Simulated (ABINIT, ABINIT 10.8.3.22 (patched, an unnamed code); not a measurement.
# Converging GW for KI (Pm-3m) in ABINIT

What does each rung of G0W0 on KI (Pm-3m) cost, and what does it buy?

Calculated with ABINIT 10.8.3.22 (patched build); LDA and many-body steps on it, plane waves.

## 1. The starting structure

It takes space group Pm-3m (No. 221, cubic). Conventional cell: a = 4.291 Å, b = 4.291 Å, c = 4.291 Å, α = 90.00°, β = 90.00°, γ = 90.00°. Nearest to K lie 8 I at 3.72 Å. Nearest to I lie 8 K at 3.72 Å. Farther neighbours and most contacts between anions are not listed.

The cell and positions are those that the Materials Project relaxed with its own functionals (PBE, PBE+U or r2SCAN), kept fixed. This is not the form that KI usually takes at ambient conditions. Spin-orbit coupling is left out unless a step names it.

## 2. Empty states on the mesh, 2×2×2 mesh, 148 bands

This step: ABINIT 10.8.3.22 (patched build); DFT, LDA, plane waves, norm-conserving pseudopotentials.

The sums over transitions need many empty states on a uniform mesh; this step solves for them.

Input file run.abi:

```
acell 3*1.0 Angstrom
rprim 
  4.291196660000 0.000000000000 0.000000000000
  0.000000000000 4.291196660000 0.000000000000
  0.000000000000 0.000000000000 4.291196660000
ntypat 2
znucl 19 53
natom 2
typat 1 2
xred 
  0.000000000000 0.000000000000 0.000000000000
  0.500000000000 0.500000000000 0.500000000000
pp_dirpath "pseudos"
pseudos "K.upf, I.upf"
ecut 32
ngkpt 2 2 2
nshiftk 1
shiftk 0 0 0
kptopt 1
chksymbreak 0
iscf -2
irdden 1
istwfk *1
nband 148
nbdbuf 12
tolwfr 1e-09
nstep 60
prtvol 0
indata_prefix "in"
outdata_prefix "out"
tmpdata_prefix "tmp"
```

Launch:

```bash
$ abinit run.abi > log
```

Numbers of over 12 decimals in the logs are rounded to 6 here.

Output:

```text
.Version 10.8.3.22 of ABINIT. v10.8.2 released Aug 2026.

 Symmetries : space group Pm -3 m (#221); Bravais cP (primitive cubic)
[... echo of the input left out ...]
== DATASET  1 ==================================================================
-   mpi_nproc: 1, omp_nthreads: -1 (-1 if OMP is not activated)

--- !DatasetInfo
iteration_state: {dtset: 1, }
dimensions: {natom: 2, nkpt: 4, mband: 148, nsppol: 1, nspinor: 1, nspden: 1, mpw: 4636, }
cutoff_energies: {ecut:  32.0, pawecutdg:  -1.0, }
[...]
2.72958    2.72958    2.72958    2.76994    2.76994    2.76994    2.77843    2.77843
   2.77843    2.81571    2.81571    2.81571    2.90011    2.90013    2.90017    2.91291
   2.92521    2.92540    2.94841    2.94898
 prteigrs : prtvol=0 or 1, do not print more k-points.

== END DATASET(S) ==============================================================
================================================================================

 -outvars: echo values of variables after computation  --------
            nband         148
             nkpt           4
          spgroup         221
 [... the other variables as echoed above ...]

 Calculation completed.
```

The job ended after 68 s (1 MPI rank of Arm Neoverse V2, shared host; peak memory 0.12 GiB).

Numbers from this step:

```
gap                                                           : 2.984 eV
k of the valence top                                          : 0.5, 0.5, 0
k of the conduction bottom                                    : 0, 0, 0
least direct gap                                              : 3.352 eV
k points computed                                             : 4
lowest point of the top converged band, above the valence top : 69.7365 eV
```

On this mesh the gap is 2.984 eV.

The density comes from a self-consistent run that is not shown.

## 3. Screening, 2×2×2 mesh, 24 bands, screening to 62.6 eV

The RPA dielectric matrix is built and inverted for each q.

This step: RPA screening on LDA, plane waves, norm-conserving pseudopotentials.

run.abi: that of step 2 with these lines changed.

```diff
@@ -20,10 +20,11 @@
 chksymbreak 0
-iscf -2
-irdden 1
 istwfk *1
-nband 148
-nbdbuf 12
-tolwfr 1e-09
-nstep 60
-prtvol 0
+occopt 1
+irdwfk 1
+optdriver 3
+nband 24
+ecuteps 2.3
+inclvkb 2
+awtr 1
+symchi 1
 indata_prefix "in"
```

Launch:

```bash
$ abinit run.abi > log
```

Output:

```text
.Version 10.8.3.22 of ABINIT. v10.8.2 released Aug 2026.

 Symmetries : space group Pm -3 m (#221); Bravais cP (primitive cubic)
[... echo of the input left out ...]
== DATASET  1 ==================================================================
-   mpi_nproc: 1, omp_nthreads: -1 (-1 if OMP is not activated)

--- !DatasetInfo
iteration_state: {dtset: 1, }
dimensions: {natom: 2, nkpt: 4, mband: 24, nsppol: 1, nspinor: 1, nspden: 1, mpw: 4636, }
cutoff_energies: {ecut:  32.0, pawecutdg:  -1.0, }
electrons: {nelect:   1.60000000E+01, charge:   0.00000000E+00, occopt:   1.00000000E+00, tsmear:   1.00000000E-02, }

 SCREENING: Calculation of the susceptibility and dielectric matrices

 Based on a program developped by R.W. Godby, V. Olevano, G. Onida, and L. Reining.
 Incorporated in ABINIT by V. Olevano, G.-M. Rignanese, and M. Torrent.
.Using double precision arithmetic ; gwpc =  8

[... cell and pseudopotentials left out ...]
--------------------------------------------------------------------------------

 ==== K-mesh for the wavefunctions ====
 Number of points in the irreducible wedge :     4
[... list of points left out ...]
 Together with 48 symmetry operations and time-reversal symmetry
 yields     8 points in the full Brillouin Zone.

 ==== Q-mesh for the screening function ====
 Number of points in the irreducible wedge :     4
[... list of points left out ...]
 Together with 48 symmetry operations and time-reversal symmetry
 yields     8 points in the full Brillouin Zone.

 setmesh: FFT mesh size selected  =    25x   25x   25
          total number of points  =        15625

 vcoul_init : cutoff-mode = AUXILIARY_FUNCTION
 q-points for optical limit:   1
     1)      0.000010    0.000020    0.000030

- screening: taking advantage of time-reversal symmetry
- Maximum band index for partially occupied states nbvw = 8
- Remaining bands to be divided among processors   nbcw = 16
- Number of bands treated by each node ~16

 Number of electrons calculated from density =   16.0000; Expected =   16.0000
 average of density, n =  0.030005
 r_s =    1.9964
 omega_plasma =   16.7090 [eV]

 calculating chi0 at frequencies [eV] :
  1    0.000000E+00    0.000000E+00
  2    0.000000E+00    1.670897E+01

--------------------------------------------------------------------------------
  q-point number  1        q = ( 0.000000, 0.000000, 0.000000) [r.l.u.]
--------------------------------------------------------------------------------
[... chi0 elements left out ...]
 For q-point:  0.000010 0.000020 0.000030
  dielectric constant =   4.5283
  dielectric constant without local fields =   5.4343

  Average fulfillment of the sum rule on Im[epsilon] for q-point    1 :     37.48  [%]
[... wings left out ...]
  q-point number  2        q = ( 0.500000, 0.000000, 0.000000) [r.l.u.]
--------------------------------------------------------------------------------
[... chi0 elements left out ...]
  Average fulfillment of the sum rule on Im[epsilon] for q-point    2 :     57.78  [%]

 [... 2 further q-points ...]
```

The job ended after 2.8 s (1 MPI rank; peak memory 0.13 GiB).

This step gave:

```yaml
eps_infinity_with_local_fields_on_this_mesh_along_the_program_s_q_direction: 4.528
the_same_without_local_fields: 5.434
plasma_frequency: 16.71 eV
plane_waves_in_the_screening_matrix: 81
```

Local fields lower ε∞ by 17 %. On a Γ-centred mesh this coarse the value itself is usually too large, while a short band sum pulls it down.

## 4. 24 bands, 62.6 eV

The self-energy is evaluated for the states that the input lists, and the levels follow from it, in one-shot runs by the linearised quasiparticle equation.

This step: G0W0 on LDA, plane waves, norm-conserving pseudopotentials.

run.abi: that of step 3 with these lines changed.

```diff
@@ -23,8 +23,17 @@
 irdwfk 1
-optdriver 3
+optdriver 4
 nband 24
+gwcalctyp 0
+ecutsigx 32
+symsigma 1
+nkptgw 2
+kptgw 
+  0.5000000000 0.5000000000 0.0000000000
+  0.0000000000 0.0000000000 0.0000000000
+bdgw 
+  6 10
+  6 11
 ecuteps 2.3
-inclvkb 2
-awtr 1
-symchi 1
+irdscr 1
+ppmodel 1
 indata_prefix "in"
```

Launch:

```bash
$ abinit run.abi > log
```

Output:

```text
.Version 10.8.3.22 of ABINIT. v10.8.2 released Aug 2026.

 Symmetries : space group Pm -3 m (#221); Bravais cP (primitive cubic)
[... echo of the input left out ...]
== DATASET  1 ==================================================================
-   mpi_nproc: 1, omp_nthreads: -1 (-1 if OMP is not activated)

--- !DatasetInfo
iteration_state: {dtset: 1, }
dimensions: {natom: 2, nkpt: 4, mband: 24, nsppol: 1, nspinor: 1, nspden: 1, mpw: 4636, }
cutoff_energies: {ecut:  32.0, pawecutdg:  -1.0, }
electrons: {nelect:   1.60000000E+01, charge:   0.00000000E+00, occopt:   1.00000000E+00, tsmear:   1.00000000E-02, }

 SIGMA: Calculation of the GW corrections

 Based on a program developped by R.W. Godby, V. Olevano, G. Onida, and L. Reining.
 Incorporated in ABINIT by V. Olevano, G.-M. Rignanese, and M. Torrent.
.Using double precision arithmetic ; gwpc =  8

[... cell and pseudopotentials left out ...]
--------------------------------------------------------------------------------

 ==== K-mesh for the wavefunctions ====
 Number of points in the irreducible wedge :     4
[... list of points left out ...]
 Together with 48 symmetry operations and time-reversal symmetry
 yields     8 points in the full Brillouin Zone.

 ==== Q-mesh for screening function ====
 Number of points in the irreducible wedge :     4
[... list of points left out ...]
 Together with 48 symmetry operations and time-reversal symmetry
 yields     8 points in the full Brillouin Zone.

 vcoul_init : cutoff-mode = AUXILIARY_FUNCTION
 q-points for optical limit:   1
     1)      0.000010    0.000020    0.000030
 setmesh: FFT mesh size selected  =    45x   45x   45
          total number of points  =        91125

 Number of electrons calculated from density =   16.0000; Expected =   16.0000
 average of density, n =  0.030005
 r_s =    1.9964
 omega_plasma =   16.7090 [eV]

 === KS Band Gaps ===
  >>>> For spin  1
   Minimum direct gap =   3.3522 [eV], located at k-point      :   0.0000  0.0000  0.0000
   Fundamental gap    =   2.9838 [eV], Top of valence bands at :   0.5000  0.5000  0.0000
                                       Bottom of conduction at :   0.0000  0.0000  0.0000
 SIGMA fundamental parameters:
 PLASMON POLE MODEL  1
 number of plane-waves for SigmaX                 4625
 number of plane-waves for SigmaC and W             81
 number of plane-waves for wavefunctions          4625
 number of bands                                    24
 number of independent spin polarizations            1
 number of spinorial components                      1
 number of k-points in IBZ                           4
 number of q-points in IBZ                           4
 number of symmetry operations                      48
 number of k-points in BZ                            8
 number of q-points in BZ                            8
 number of frequencies for dSigma/dE                 9
 frequency step for dSigma/dE [eV]                0.25
 number of omega for Sigma on real axis              0
 max omega for Sigma on real axis  [eV]           0.00
 zcut for avoiding poles [eV]                     0.10

 EPSILON^-1 parameters (SCR file):
 dimension of the eps^-1 matrix on file             81
 dimension of the eps^-1 matrix used                81
 number of plane-waves for wavefunctions          4625
 number of bands                                    24
 number of q-points in IBZ                           4
 number of frequencies                               2
 number of real frequencies                          1
 number of imag frequencies                          1

 matrix elements of self-energy operator (all in [eV])

 Perturbative Calculation

--- !SelfEnergy_ee
iteration_state: {dtset: 1, }
kpoint     : [   0.500,    0.500,    0.000, ]
spin       : 1
KS_gap     :    3.663
QP_gap     :    5.518
Delta_QP_KS:    1.856
data: !SigmaeeData |
     Band     E0 <VxcDFT>   SigX SigC(E0)      Z dSigC/dE  Sig(E)    E-E0       E
        6  -0.429 -10.326 -13.514   2.422   0.805  -0.242 -10.943  -0.617  -1.045
        7  -0.429 -10.326 -13.514   2.422   0.805  -0.242 -10.943  -0.617  -1.045
        8   1.313 -11.349 -14.380   2.577   0.816  -0.226 -11.719  -0.370   0.943
        9   4.976  -7.412  -3.047  -2.602   0.842  -0.187  -5.927   1.485   6.461
       10   6.804  -8.569  -3.617  -2.616   0.841  -0.189  -6.604   1.965   8.768

--- !SelfEnergy_ee
iteration_state: {dtset: 1, }
kpoint     : [   0.000,    0.000,    0.000, ]
spin       : 1
KS_gap     :    3.352
QP_gap     :    5.257
Delta_QP_KS:    1.905
data: !SigmaeeData |
     Band     E0 <VxcDFT>   SigX SigC(E0)      Z dSigC/dE  Sig(E)    E-E0       E
        6   0.944 -11.106 -14.169   2.521   0.814  -0.228 -11.547  -0.441   0.503
        7   0.944 -11.106 -14.169   2.521   0.814  -0.228 -11.547  -0.441   0.503
        8   0.944 -11.106 -14.169   2.521   0.814  -0.228 -11.547  -0.441   0.503
        9   4.297  -7.545  -3.043  -2.763   0.842  -0.188  -6.081   1.464   5.760
       10   5.876  -7.801  -3.166  -2.590   0.842  -0.188  -6.080   1.721   7.597
       11   5.876  -7.801  -3.166  -2.590   0.842  -0.188  -6.080   1.721   7.597

== END DATASET(S) ==============================================================
================================================================================

 -outvars: echo values of variables after computation  --------
           etotal      0.0000000000E+00
            nband          24
             nkpt           4
          spgroup         221
 [... the other variables as echoed above ...]

 Calculation completed.
```

Elapsed: 2.7 s, on 1 MPI rank; peak memory 0.17 GiB.

Numbers from this step:

| Property | Result |
| --- | --- |
| G0W0 gap on the points computed | 4.817 eV |
| starting gap on the mesh | 2.984 eV |
| k of the valence top | 0.5, 0.5, 0 |
| k of the conduction bottom | 0, 0, 0 |
| Z at the valence top | 0.816 |
| Z at the conduction bottom | 0.842 |
| least direct G0W0 gap on the computed points | 5.257 eV |

The gap on the mesh goes from 2.98 eV to 4.82 eV, a correction of +1.83 eV.

## 5. Screening, 2×2×2 mesh, 60 bands, screening to 114.3 eV

This step: RPA screening on LDA, plane waves, norm-conserving pseudopotentials.

run.abi: that of step 4 with these lines changed.

```diff
@@ -23,17 +23,8 @@
 irdwfk 1
-optdriver 4
-nband 24
-gwcalctyp 0
-ecutsigx 32
-symsigma 1
-nkptgw 2
-kptgw 
-  0.5000000000 0.5000000000 0.0000000000
-  0.0000000000 0.0000000000 0.0000000000
-bdgw 
-  6 10
-  6 11
-ecuteps 2.3
-irdscr 1
-ppmodel 1
+optdriver 3
+nband 60
+ecuteps 4.2
+inclvkb 2
+awtr 1
+symchi 1
 indata_prefix "in"
```

Launch:

```bash
$ abinit run.abi > log
```

Output:

```text
.Version 10.8.3.22 of ABINIT. v10.8.2 released Aug 2026.

 Symmetries : space group Pm -3 m (#221); Bravais cP (primitive cubic)
[... echo of the input left out ...]
== DATASET  1 ==================================================================
-   mpi_nproc: 1, omp_nthreads: -1 (-1 if OMP is not activated)

--- !DatasetInfo
iteration_state: {dtset: 1, }
dimensions: {natom: 2, nkpt: 4, mband: 60, nsppol: 1, nspinor: 1, nspden: 1, mpw: 4636, }
cutoff_energies: {ecut:  32.0, pawecutdg:  -1.0, }
electrons: {nelect:   1.60000000E+01, charge:   0.00000000E+00, occopt:   1.00000000E+00, tsmear:   1.00000000E-02, }

 SCREENING: Calculation of the susceptibility and dielectric matrices

 Based on a program developped by R.W. Godby, V. Olevano, G. Onida, and L. Reining.
 Incorporated in ABINIT by V. Olevano, G.-M. Rignanese, and M. Torrent.
.Using double precision arithmetic ; gwpc =  8

[... cell and pseudopotentials left out ...]
--------------------------------------------------------------------------------

 ==== K-mesh for the wavefunctions ====
 Number of points in the irreducible wedge :     4
[... list of points left out ...]
 Together with 48 symmetry operations and time-reversal symmetry
 yields     8 points in the full Brillouin Zone.

 ==== Q-mesh for the screening function ====
 Number of points in the irreducible wedge :     4
[... list of points left out ...]
 Together with 48 symmetry operations and time-reversal symmetry
 yields     8 points in the full Brillouin Zone.

 setmesh: FFT mesh size selected  =    27x   27x   27
          total number of points  =        19683

 vcoul_init : cutoff-mode = AUXILIARY_FUNCTION
 q-points for optical limit:   1
     1)      0.000010    0.000020    0.000030

- screening: taking advantage of time-reversal symmetry
- Maximum band index for partially occupied states nbvw = 8
- Remaining bands to be divided among processors   nbcw = 52
- Number of bands treated by each node ~52

 Number of electrons calculated from density =   16.0000; Expected =   16.0000
 average of density, n =  0.030005
 r_s =    1.9964
 omega_plasma =   16.7090 [eV]

 calculating chi0 at frequencies [eV] :
  1    0.000000E+00    0.000000E+00
  2    0.000000E+00    1.670897E+01

--------------------------------------------------------------------------------
  q-point number  1        q = ( 0.000000, 0.000000, 0.000000) [r.l.u.]
--------------------------------------------------------------------------------
[... chi0 elements left out ...]
 For q-point:  0.000010 0.000020 0.000030
  dielectric constant =   4.5375
  dielectric constant without local fields =   5.4722

  Average fulfillment of the sum rule on Im[epsilon] for q-point    1 :     67.13  [%]
[... wings left out ...]
  q-point number  2        q = ( 0.500000, 0.000000, 0.000000) [r.l.u.]
--------------------------------------------------------------------------------
[... chi0 elements left out ...]
  Average fulfillment of the sum rule on Im[epsilon] for q-point    2 :     76.66  [%]

 [... 2 further q-points ...]
```

The job ended after 5.8 s (1 MPI rank; peak memory 0.16 GiB).

Numbers from this step:

```
ε∞ with local fields, on this mesh, along the program's q direction : 4.537
the same without local fields                                       : 5.472
plasma frequency                                                    : 16.71 eV
plane waves in the screening matrix                                 : 203
```

(Part 1 of 2 ends here.)

[Paths, hosts, dates, memory and timing lines, banners, echoed tables and standing remarks are left out of the program output.]

[Logs are printed without paths, hosts, clocks, repeated set-up lines and the standing remarks that a program may print on its own settings, such as how far it seeks lower states.]

[Runs of the session that timed out or met a known fault of the program may be left out.]

[Hosts, paths, dates, database ids (printed as entryN), source tags and the programs' standing remarks are cut or masked in the printed files.]

[G0W0 gaps are taken among the corrected bands and points alone; a level outside them can change the order at an edge.]

[Where the unnamed code stands beside ABINIT at settings called matched, ABINIT's density can come from a denser mesh and the files from another edition; pairs whose starting gaps differed by over 0.03 eV were left out, so agreement reads better than it is.]
